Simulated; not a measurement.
**GaS (layers cut from the bulk crystal): the gap up the ladder of methods**

Wanted: a ladder of band gaps for GaS (layers cut from the bulk crystal), cheapest first.

Method: density functionals, hybrids and G0W0, plane waves, PAW.

**1. The starting structure**

The cell holds 4 atoms: 2 S and 2 Ga. Cell: a = 3.548 Å, b = 3.548 Å, c = 32.400 Å, α = 90.0°, β = 90.0°, γ = 120.0°. It derives from GaS. Vacuum lies along c.

The structure was relaxed with PBEsol-D3(BJ). At the settings of the band run the largest force is still 0.05 eV/Å. The runs that relaxed it are not among those shown. The Coulomb interaction is cut off across the vacuum.

**2. PBEsol on the 6×6×1 mesh**

Levels along a band path, at the cheap level, show where the edges lie and whether the meshes to come will hold them.

This step: DFT, PBEsol, plane waves, PAW; PAW set soft_1.

input.yaml

```yaml
crystal:
  lattice:
    - [3.5480362344, 0.0, 0.0]
    - [-1.7740181172, 3.0726895126, 0.0]
    - [0.0, 0.0, 32.4]
  atoms:
    - { symbol: S, position: [0.7619484642, 0.2380515358, 0.4289534017] }
    - { symbol: Ga, position: [0.0952817975, 0.9047182025, 0.4626543761] }
    - { symbol: Ga, position: [0.0952817975, 0.9047182025, 0.5373456239] }
    - { symbol: S, position: [0.4286151308, 0.5713848692, 0.5710465983] }
  periodic: [true, true, false]
kpoints:
  mp_grid: { grid: [6, 6, 1] }
  band_path:
    path:
      - [0, 0, 0]
      - [0.5, 0, 0]
      - [0.3333333333333, 0.3333333333333, 0]
      - [0, 0, 0]
    npoints: 10
hamiltonian:
  xc: pbesol
  pseudopotentials: { kind: paw, paw: { folder: soft_1 }, xc_functional: pbe }
scf:
  occupations: { method: fermi_dirac, width: 0.02 }
  n_extra_bands: 5
output:
  eigenvalues: true
  forces: true
  stress: true
  write_density: true
  write_potential: true
  elf: true
  volumetric_format: npy
```

Started as:

```
$ dft run input.yaml --threads 4 --pin off --max-ram 17510MiB --backend cpu --events-out ev --progress --plain --runs-dir out
```

Numbers of over 12 decimals in the logs are rounded to 6 here.

Output:

```text
scf.n_extra_bands = 5 over 19 filled bands (N_el = 38.0): the run solves 24 bands
Engine: dft, aarch64-unknown-linux-gnu
Pseudopotentials: kind: paw
Pseudopotential: S, paw, valence charge 6, recommended cutoff 420 eV (normal), soft_1/S.paw
Pseudopotential: Ga, paw, valence charge 13, recommended cutoff 420 eV (normal), soft_1/Ga.paw
Functional definition: PBEsol
  exchange = pbesol_x
  correlation = pbesol_c
Crystal: 4 atoms, lattice volume = 353.225 Å³
Basis set: ecut = 420 eV, 6811 PW (Γ), exchange–correlation on 48×48×450 points (8 copies of the dense FFT grid, shifted against one another)
Bands: 24, of which v1, the nominal top of the filled ones, is band 19 counted from 1 (18 counted from 0)
Symmetry: 12 space group operations
Space group: P-3m1 (ITA 164), of the structure as read, at distance tolerance 7.1e-5 Å
k-points: 7 of 36
Non-local potential: S, projectors of the file, l = 0: 2, l = 1: 2, l = 2: 1
Non-local potential: Ga, projectors of the file, l = 0: 2, l = 1: 2, l = 2: 3, l = 3: 1
PAW form: soft (Blöchl's): semilocal exchange-correlation on the pseudo side does not see the compensation charge
PAW frozen core: S, regenerated for the run's functional, and the local potential with it (the file was generated under x = pbe(κ = 0.804, μ = 0.219515), c = pbe(β = 0.066725))
PAW frozen core: Ga, regenerated for the run's functional, and the local potential with it (the file was generated under x = pbe(κ = 0.804, μ = 0.219515), c = pbe(β = 0.066725))
PAW one-centre angular grid: S, 110 points (default); XC on 64 Gauss nodes
PAW one-centre angular grid: Ga, 590 points (default); XC on 64 Gauss nodes
Initial density: superposition of atomic densities (neutral atoms: chi_scale 0, normalization atom)
Initial wavefunctions: pseudopotential atomic-orbital guess
Functional: x = pbesol(κ = 0.804, μ = 0.123457), c = pbesol(β = 0.046)
SCF iter   1: F=—  HF=-9259.193066 eV  |F-HF|=—  |Δ(HF+E_count)|=         —  Δρ=2.08e-2  dr2=1.61e0  ethr=3.10e-3  ⟨swp⟩=14.7  Hψ=1321  notcnv=0
preconditioner: auto → Resta (q_TF=auto, 1.882 Å⁻¹)  ε∞=1.7  [insulator: Δε(μ)=2.818 eV  Ē_g=14.232 eV  σ=0.020 eV  W_gap=1.00  n_scr=18 (ndim 8)  ℏωp=12.2 eV  f_vac=0.737  D(μ)=0.00/eV (n_scr^D=0)  ε∞_Penn≈1.7  vacuum switching on, ρ_ref=1.5e-2 e/Å³]
SCF iter   2: F=—  HF=-9258.820833 eV  |F-HF|=—  |Δ(HF+E_count)|=   3.72e-1  Δρ=1.11e-2  dr2=3.53e-1  ethr=3.10e-3  ⟨swp⟩=4.9  Hψ=460  notcnv=0  defer=7
SCF iter   3: F=—  HF=-9258.794236 eV  |F-HF|=—  |Δ(HF+E_count)|=   2.66e-2  Δρ=4.81e-3  dr2=1.11e-1  ethr=9.30e-4  ⟨swp⟩=4.7  Hψ=425  notcnv=0  defer=7
SCF iter   4: F=—  HF=-9258.777630 eV  |F-HF|=—  |Δ(HF+E_count)|=   1.66e-2  Δρ=1.32e-3  dr2=4.62e-3  ethr=2.93e-4  ⟨swp⟩=4.3  Hψ=393  notcnv=0  defer=7
SCF iter   5: F=—  HF=-9258.778192 eV  |F-HF|=—  |Δ(HF+E_count)|=   5.62e-4  Δρ=3.73e-4  dr2=2.97e-4  ethr=1.22e-5  ⟨swp⟩=3.1  Hψ=385  notcnv=0  defer=7
SCF iter   6: F=—  HF=-9258.778074 eV  |F-HF|=—  |Δ(HF+E_count)|=   1.18e-4  Δρ=1.15e-4  dr2=3.01e-5  ethr=7.81e-7  ⟨swp⟩=2.6  Hψ=340  notcnv=0  defer=7
SCF iter   7: F=—  HF=-9258.778050 eV  |F-HF|=—  |Δ(HF+E_count)|=   2.47e-5  Δρ=2.16e-5  dr2=2.05e-6  ethr=7.91e-8  ⟨swp⟩=3.4  Hψ=380  notcnv=0  defer=7
SCF iter   8: F=-9258.778051 eV  HF=-9258.778051 eV  |F-HF|=1.10e-7  |Δ(HF+E_count)|=   1.25e-6  Δρ=5.57e-6  dr2=8.18e-8  ethr=2.63e-10  ⟨swp⟩=24.1  Hψ=2121  notcnv=0
SCF 1 converged in 8 iterations: F = -9258.778051 eV  dr2 = 8.18e-8
[...]
NSCF: frozen V_eff on 31 k-points
SCF converged after 8 iterations
Free energy (F): -9258.778051 eV
Harris-Foulkes:  -9258.778051 eV  (|F-HF|=1.10e-7)
Internal energy: -9258.778051 eV  (E = F + TS)
E sigma→0 (E₀):  -9258.778051 eV
Fermi energy:    -4.924672 eV
--- Per-component energies (eV) ---
  E_band       = -610.178196
  E_kinetic    = 435.070113
  E_local      = -76873.749037  (includes V_loc(G=0)·N_el)
  E_nonlocal   = -114.524285
  E_hartree    = 38526.776139
  E_xc         = -301.515526
  E_vxc        = -276.972001  (∫ρ·V_xc dr)
  E_paw        = -5088.726467  (= ΣΔE_a)
  E_vpaw       = -833.540233  (= ΣTr[D̂ρ^β])
  E_aug_tail   = -0.000409  (compensation charges beyond the density's cutoff)
  E_ewald      = 34156.041565
  E_core_change = 1.849857  (= ΣΔE_core)
  E_smearing   = -0.000000  (= −TS)
  E_closure    = 0.000000  (closes the sum)
  Σ components = -9258.778051   (vs F -9258.778051, Δ=0.00e0)
--- Forces (eV/Å), atoms counted from 1 ---
  atom   1  S     -0.00000000     0.00000000    -0.05137733
  atom   2  Ga     0.00000000     0.00000000    -0.03255251
  atom   3  Ga     0.00000000    -0.00000000     0.03255251
  atom   4  S     -0.00000000    -0.00000000     0.05137733
  max |Σ_I F_I| component: 1.39e-17 eV/Å
--- 2D stress c σ (N/m, compression-positive) ---
        1.046840      -0.000000       0.000000
        0.000000       1.046840       0.000000
        0.000000       0.000000       0.000000
  P = ½ c Tr σ = 1.0468 N/m
--- Band table (eV; the first three rows and the last of 7) ---
  k-point 0: bands = [... 15 lower, -7.0132, -6.9398, -6.9398, -6.3805, -3.5583, -2.4546, -0.8060, -0.8060, ... 1 higher]
  k-point 1: bands = [... 15 lower, -8.3695, -7.4444, -7.3046, -6.2706, -2.7132, -1.9364, -1.4147 (-1.4147°), -0.3750, ... 1 higher]
  k-point 2: bands = [... 15 lower, -8.5953, -8.1204, -7.9123, -6.6442, -3.4554, -2.8088, -2.2142, -0.1756, ... 1 higher]
  k-point 6: bands = [... 15 lower, -10.3730, -8.1903, -8.1903, -7.6744, -2.8480, -2.8480, -2.2465, 1.2265, ... 1 higher]
  ° read free of the cell's end (the report's vacuum.weakly_bound_levels)
```

The job ended after 3.1 s (4 threads of Arm Neoverse V2, shared host; peak memory 0.62 GiB).

The column dr2 measures how far the density is from self-consistency, as an energy; F and HF (Harris–Foulkes) agree once it is small.

This step gave:

```yaml
filled_bands: 19
gap: 2.672 eV
valence_top_at: k = (0.100, 0.100, 0.000)
conduction_bottom_at: M
least_direct_gap: 2.822 eV
cell_height: 32.4 Å
thickness_between_outer_atoms: 4.604 Å
ionisation_potential_top_face: 6.263 eV
electron_affinity_top_face: 3.591 eV
```

The gap is indirect, with the least direct gap 0.15 eV higher.

**3. PBEsol+SOC on the 6×6×1 mesh**

The many-body steps leave out spin-orbit coupling, so its effect is taken from a two-component run, with twice the bands.

This step: DFT, PBEsol with spin-orbit coupling, plane waves, PAW; PAW set soft_1.

input.yaml, the sections that differ from step 2:

```yaml
kpoints:
  mp_grid: { grid: [6, 6, 1] }
  band_path:
    path:
      - [0.0, 0.0, 0.0]
      - [0.5, 0.0, 0.0]
      - [0.3333333333, 0.3333333333, 0.0]
      - [0.1, 0.1, 0.0]
    npoints: 1
hamiltonian:
  xc: pbesol
  pseudopotentials: { kind: paw_fr, paw: { folder: soft_1 }, xc_functional: pbe }
scf:
  occupations: { method: fixed }
  n_extra_bands: 10
magnetization:
  noncollinear: true
  spin_orbit: true
# crystal, output: as in step 2
```

Output:

```text
[...]
non-collinear run that drives no moment, with spin-orbit: no starting moment large enough to seed its density (crystal.atoms[].spin), no starting occupations that ask for one, no magnetisation constraint and no magnetic field, so the semilocal B_xc is pinned to zero
Crystal: 4 atoms, lattice volume = 353.225 Å³
Basis set: ecut = 420 eV, 6811 PW (Γ), exchange–correlation on 48×48×450 points (8 copies of the dense FFT grid, shifted against one another)
Bands: 48, of which v1, the nominal top of the filled ones, is band 38 counted from 1 (37 counted from 0)
Symmetry: 12 space group operations + 12 with time reversal
[...]
k-points: 7 of 36
Projection manifold: j_resolved (fully-relativistic pseudo-atomic orbitals)
[...]
atom   1  S      0.00000000     0.00000000    -0.05000266
  atom   2  Ga     0.00000000     0.00000000    -0.03186363
  atom   3  Ga     0.00000000    -0.00000000     0.03186363
  atom   4  S     -0.00000000    -0.00000000     0.05000266
  max |Σ_I F_I| component: 6.94e-18 eV/Å
--- 2D stress c σ (N/m, compression-positive) ---
        1.037524       0.000000       0.000000
        0.000000       1.037524       0.000000
        0.000000       0.000000       0.000000
  P = ½ c Tr σ = 1.0375 N/m
--- Band table (eV; the first three rows and the last of 7) ---
  k-point 0: bands = [... 34 lower, -6.9042, -6.9042, -6.3763, -6.3763, -3.5575, -3.5575, -2.4557, -2.4557, ... 6 higher]
  k-point 1: bands = [... 34 lower, -7.3047, -7.3047, -6.2691, -6.2691, -2.7131, -2.7131, -1.9367, -1.9367, ... 6 higher]
  k-point 2: bands = [... 34 lower, -7.9125, -7.9125, -6.6432, -6.6432, -3.4550, -3.4550, -2.8080, -2.8080, ... 6 higher]
  k-point 6: bands = [... 34 lower, -8.1815, -8.1815, -7.6741, -7.6741, -2.8610, -2.8610, -2.8337, -2.8337, ... 6 higher]
  ° read free of the cell's end (the report's vacuum.weakly_bound_levels)
[key lines of the parts left out:]
SCF converged after 9 iterations
Magnetization: |M| = 0.0000 μB,  M = (+0.0000, +0.0000, +0.0000) μB
Free energy (F): -9258.940406 eV
Fermi energy:    -6.269135 eV
```

Wall time 13 s (4 threads); peak memory 1.3 GiB.

This step gave:

```yaml
gap: 2.671 eV
valence_top_at: k = (0.100, 0.100, 0.000)
conduction_bottom_at: M
least_direct_gap: 2.819 eV
cell_height: 32.4 Å
thickness_between_outer_atoms: 4.604 Å
ionisation_potential_top_face: 6.262 eV
electron_affinity_top_face: 3.591 eV
```

The gap is that of PBEsol.

**4. HSE06 on the 6×6×1 mesh**

HSE06 mixes in a quarter of exact exchange at short range. Exchange couples all pairs of k points, which makes a full band path dear, so levels are read on the mesh and at chosen points.

This step: DFT, HSE06, plane waves, PAW; PAW set soft_1.

input.yaml, the sections that differ from step 3:

```yaml
hamiltonian:
  xc: hse06
  pseudopotentials: { kind: paw, paw: { folder: soft_1 } }
scf:
  occupations: { method: fixed }
  n_extra_bands: 5
output:
  eigenvalues: true
# crystal, kpoints: as in step 3
# magnetization: removed
```

Output:

```text
[...]
davidson cushion auto → on  (no smearing: the cushion is to keep the highest requested band from converging to the state above it; pin scf.eigensolver.cushion to override)
Crystal: 4 atoms, lattice volume = 353.225 Å³
Basis set: ecut = 420 eV, 6811 PW (Γ)
Bands: 24, of which v1, the nominal top of the filled ones, is band 19 counted from 1 (18 counted from 0)
[... 1 set-up line as in the run before ...]
[...]
k-points: 7 of 36
[...]
k-point 0: bands = [... 15 lower, -7.7013, -7.6262, -7.6262, -6.9736, -3.0323, -1.8796, -0.3417, -0.2715, ... 1 higher]
  k-point 1: bands = [... 15 lower, -9.1484, -8.1584, -8.0144, -6.8720, -2.1943, -1.4133, -0.8996, 0.0117, ... 1 higher]
  k-point 2: bands = [... 15 lower, -9.4405, -8.8855, -8.6709, -7.2624, -3.1220, -2.2906, -1.7597, 0.3759, ... 1 higher]
  k-point 6: bands = [... 15 lower, -11.2873, -9.0253, -9.0253, -8.3211, -2.5527, -2.5527, -1.6664, 2.0237, ... 1 higher]
  the weakly bound empty levels are not read free of the cell's end (exact_exchange)
[key lines of the parts left out:]
Free energy (F): -9374.918013 eV
Fermi energy:    -6.872035 eV
```

Elapsed: 78 s, on 4 threads; peak memory 4.7 GiB.

Numbers from this step:

```
gap                             : 3.518 eV
valence top at                  : k = (0.100, 0.100, 0.000)
conduction bottom at            : M
least direct gap                : 3.941 eV
ionisation potential (top face) : 6.865 eV
electron affinity (top face)    : 3.346 eV
```

The gap stands +0.85 eV against PBEsol.

**5. G0W0@PBEsol, 6×6×1 mesh, 283 empty bands, screening to 50 eV, PAW set soft_1 files**

Now the one-shot GW correction: screening in the RPA, then the self-energy of the levels asked for. This step takes PAW set soft_1 files.

This step: G0W0 on PBEsol, plane waves, PAW; PAW set soft_1.

input.yaml

```yaml
crystal:
  lattice:
    - [3.5480362344, 0.0, 0.0]
    - [-1.7740181172, 3.0726895126, 0.0]
    - [0.0, 0.0, 32.4]
  atoms:
    - { symbol: S, position: [0.7619484642, 0.2380515358, 0.4289534017] }
    - { symbol: Ga, position: [0.0952817975, 0.9047182025, 0.4626543761] }
    - { symbol: Ga, position: [0.0952817975, 0.9047182025, 0.5373456239] }
    - { symbol: S, position: [0.4286151308, 0.5713848692, 0.5710465983] }
  periodic: [true, true, false]
kpoints:
  mp_grid: { grid: [6, 6, 1] }
hamiltonian:
  xc: pbesol
  pseudopotentials: { kind: paw, paw: { folder: soft_1 }, xc_functional: pbe }
scf:
  occupations: { method: fixed }
  convergence: { dr2_threshold: 1.0e-10 }
gw:
  n_empty_bands: 283
  ecut_chi: 50.0
  qp_bands: [v2, c2]
  qp_kpoints: band_edges
  screening: { model: contour_deformation }
```

Output:

```text
[...]
Crystal: 4 atoms, lattice volume = 353.225 Å³
Basis set: ecut = 420 eV, 6811 PW (Γ)
Bands: 23, of which v1, the nominal top of the filled ones, is band 19 counted from 1 (18 counted from 0)
[... 1 set-up line as in the run before ...]
[...]
k-points: 7 of 36
[...]
1    21     -1.9361    -9.0058    -3.7460   -13.9043  0.7757    -0.7550    -0.7837  root
[...]
6    18     -8.1900   -17.7903     2.7292   -14.3820  0.7289    -8.8854    -8.8691  root
     6    19     -7.6740   -15.9757     1.7500   -13.5984  0.7664    -8.3083    -8.3014  root
     6    20     -2.8476    -7.4781    -3.3754   -11.6107  0.7855    -2.0810    -2.0905  root
     6    21     -2.8476    -7.4781    -3.3754   -11.6107  0.7855    -2.0810    -2.0905  root
[key lines of the parts left out:]
SCF converged after 11 iterations
Free energy (F): -9258.778177 eV
Fermi energy:    -6.270249 eV
```

Run time: 69 s. Hardware: 4 threads; peak memory 1.8 GiB; 4.4 min of CPU time.

This step gave:

| Item | Value |
| --- | --- |
| bands summed | 302 |
| plane waves in the screening matrix | 265 |
| G0W0 gap on the mesh | 4.033 eV |
| k of the valence top | 0, 0.1667, 0 |
| k of the conduction bottom | 0, -0.5, 0 |
| starting gap on the mesh | 2.679 eV |
| least direct G0W0 gap on the computed points | 4.571 eV |

The gap on the mesh goes from 2.68 eV to 4.03 eV, a correction of +1.35 eV. Between the two edge states, bare exchange in place of the xc potential would open the gap by 6.20 eV, and correlation takes back 4.84 eV.

**6. The ladder**

Times are wall times on 4 threads of Arm Neoverse V2, shared host, good to a factor of about two. G0W0 rows are gaps on the mesh, lowered by the amount that the mesh misses the start's edges, a rough step that assumes the same correction there, and left as they are where G0W0 moved an edge. Each GW time includes its own self-consistent start, and the row with a band path holds that path's cost.

| level | mesh | empty bands, cutoff | gap (eV) | least direct gap (eV) | time |
| --- | --- | --- | --- | --- | --- |
| PBEsol | 6×6×1 | - | 2.67 | 2.82 | 3.1 s |
| PBEsol+SOC | 6×6×1 | - | 2.67 | 2.82 | 13 s |
| HSE06 | 6×6×1 | - | 3.52 | 3.94 | 78 s |
| G0W0@PBEsol | 6×6×1 | 283, 50 eV | 4.03 | - | 69 s |

**7. Summary of results**

```
PBEsol           : 2.67 eV
PBEsol+SOC       : 2.67 eV
HSE06            : 3.52 eV
G0W0@PBEsol      : 4.03 eV (302 bands)
how G0W0 is read : gap on the mesh, lowered by the amount that the mesh misses the start's edges, a rough step that assumes the same correction there
known limits     : not at the basis limit; coarse mesh for a sheet; no spin-orbit coupling
```

**Reading.** No functional comes within 0.25 eV of G0W0@PBEsol. Of the functionals, HSE06 lies nearest G0W0@PBEsol (−0.51 eV). Spin-orbit coupling changes the PBEsol gap by −0.001 eV; only rows marked SOC hold it. Bands and cutoff are finite, so the gap is not at the basis limit. The miss can reach some tenths of an eV and take either sign; the mesh is an error of its own. The mesh in the plane is coarse for a sheet; gap and any exciton binding can still move on denser ones.

[Paths, hosts, dates, memory and timing lines, banners, echoed tables and standing remarks are left out of the program output.]

[Logs are printed without paths, hosts, clocks, repeated set-up lines and the standing remarks that a program may print on its own settings, such as how far it seeks lower states.]

[Runs of the session that timed out or met a known fault of the program may be left out.]

[Cells called generated may have been cut or substituted from an entry of the Crystallography Open Database or the Materials Project.]

[Hosts, paths, dates, database ids (printed as entryN), source tags and the programs' standing remarks are cut or masked in the printed files.]
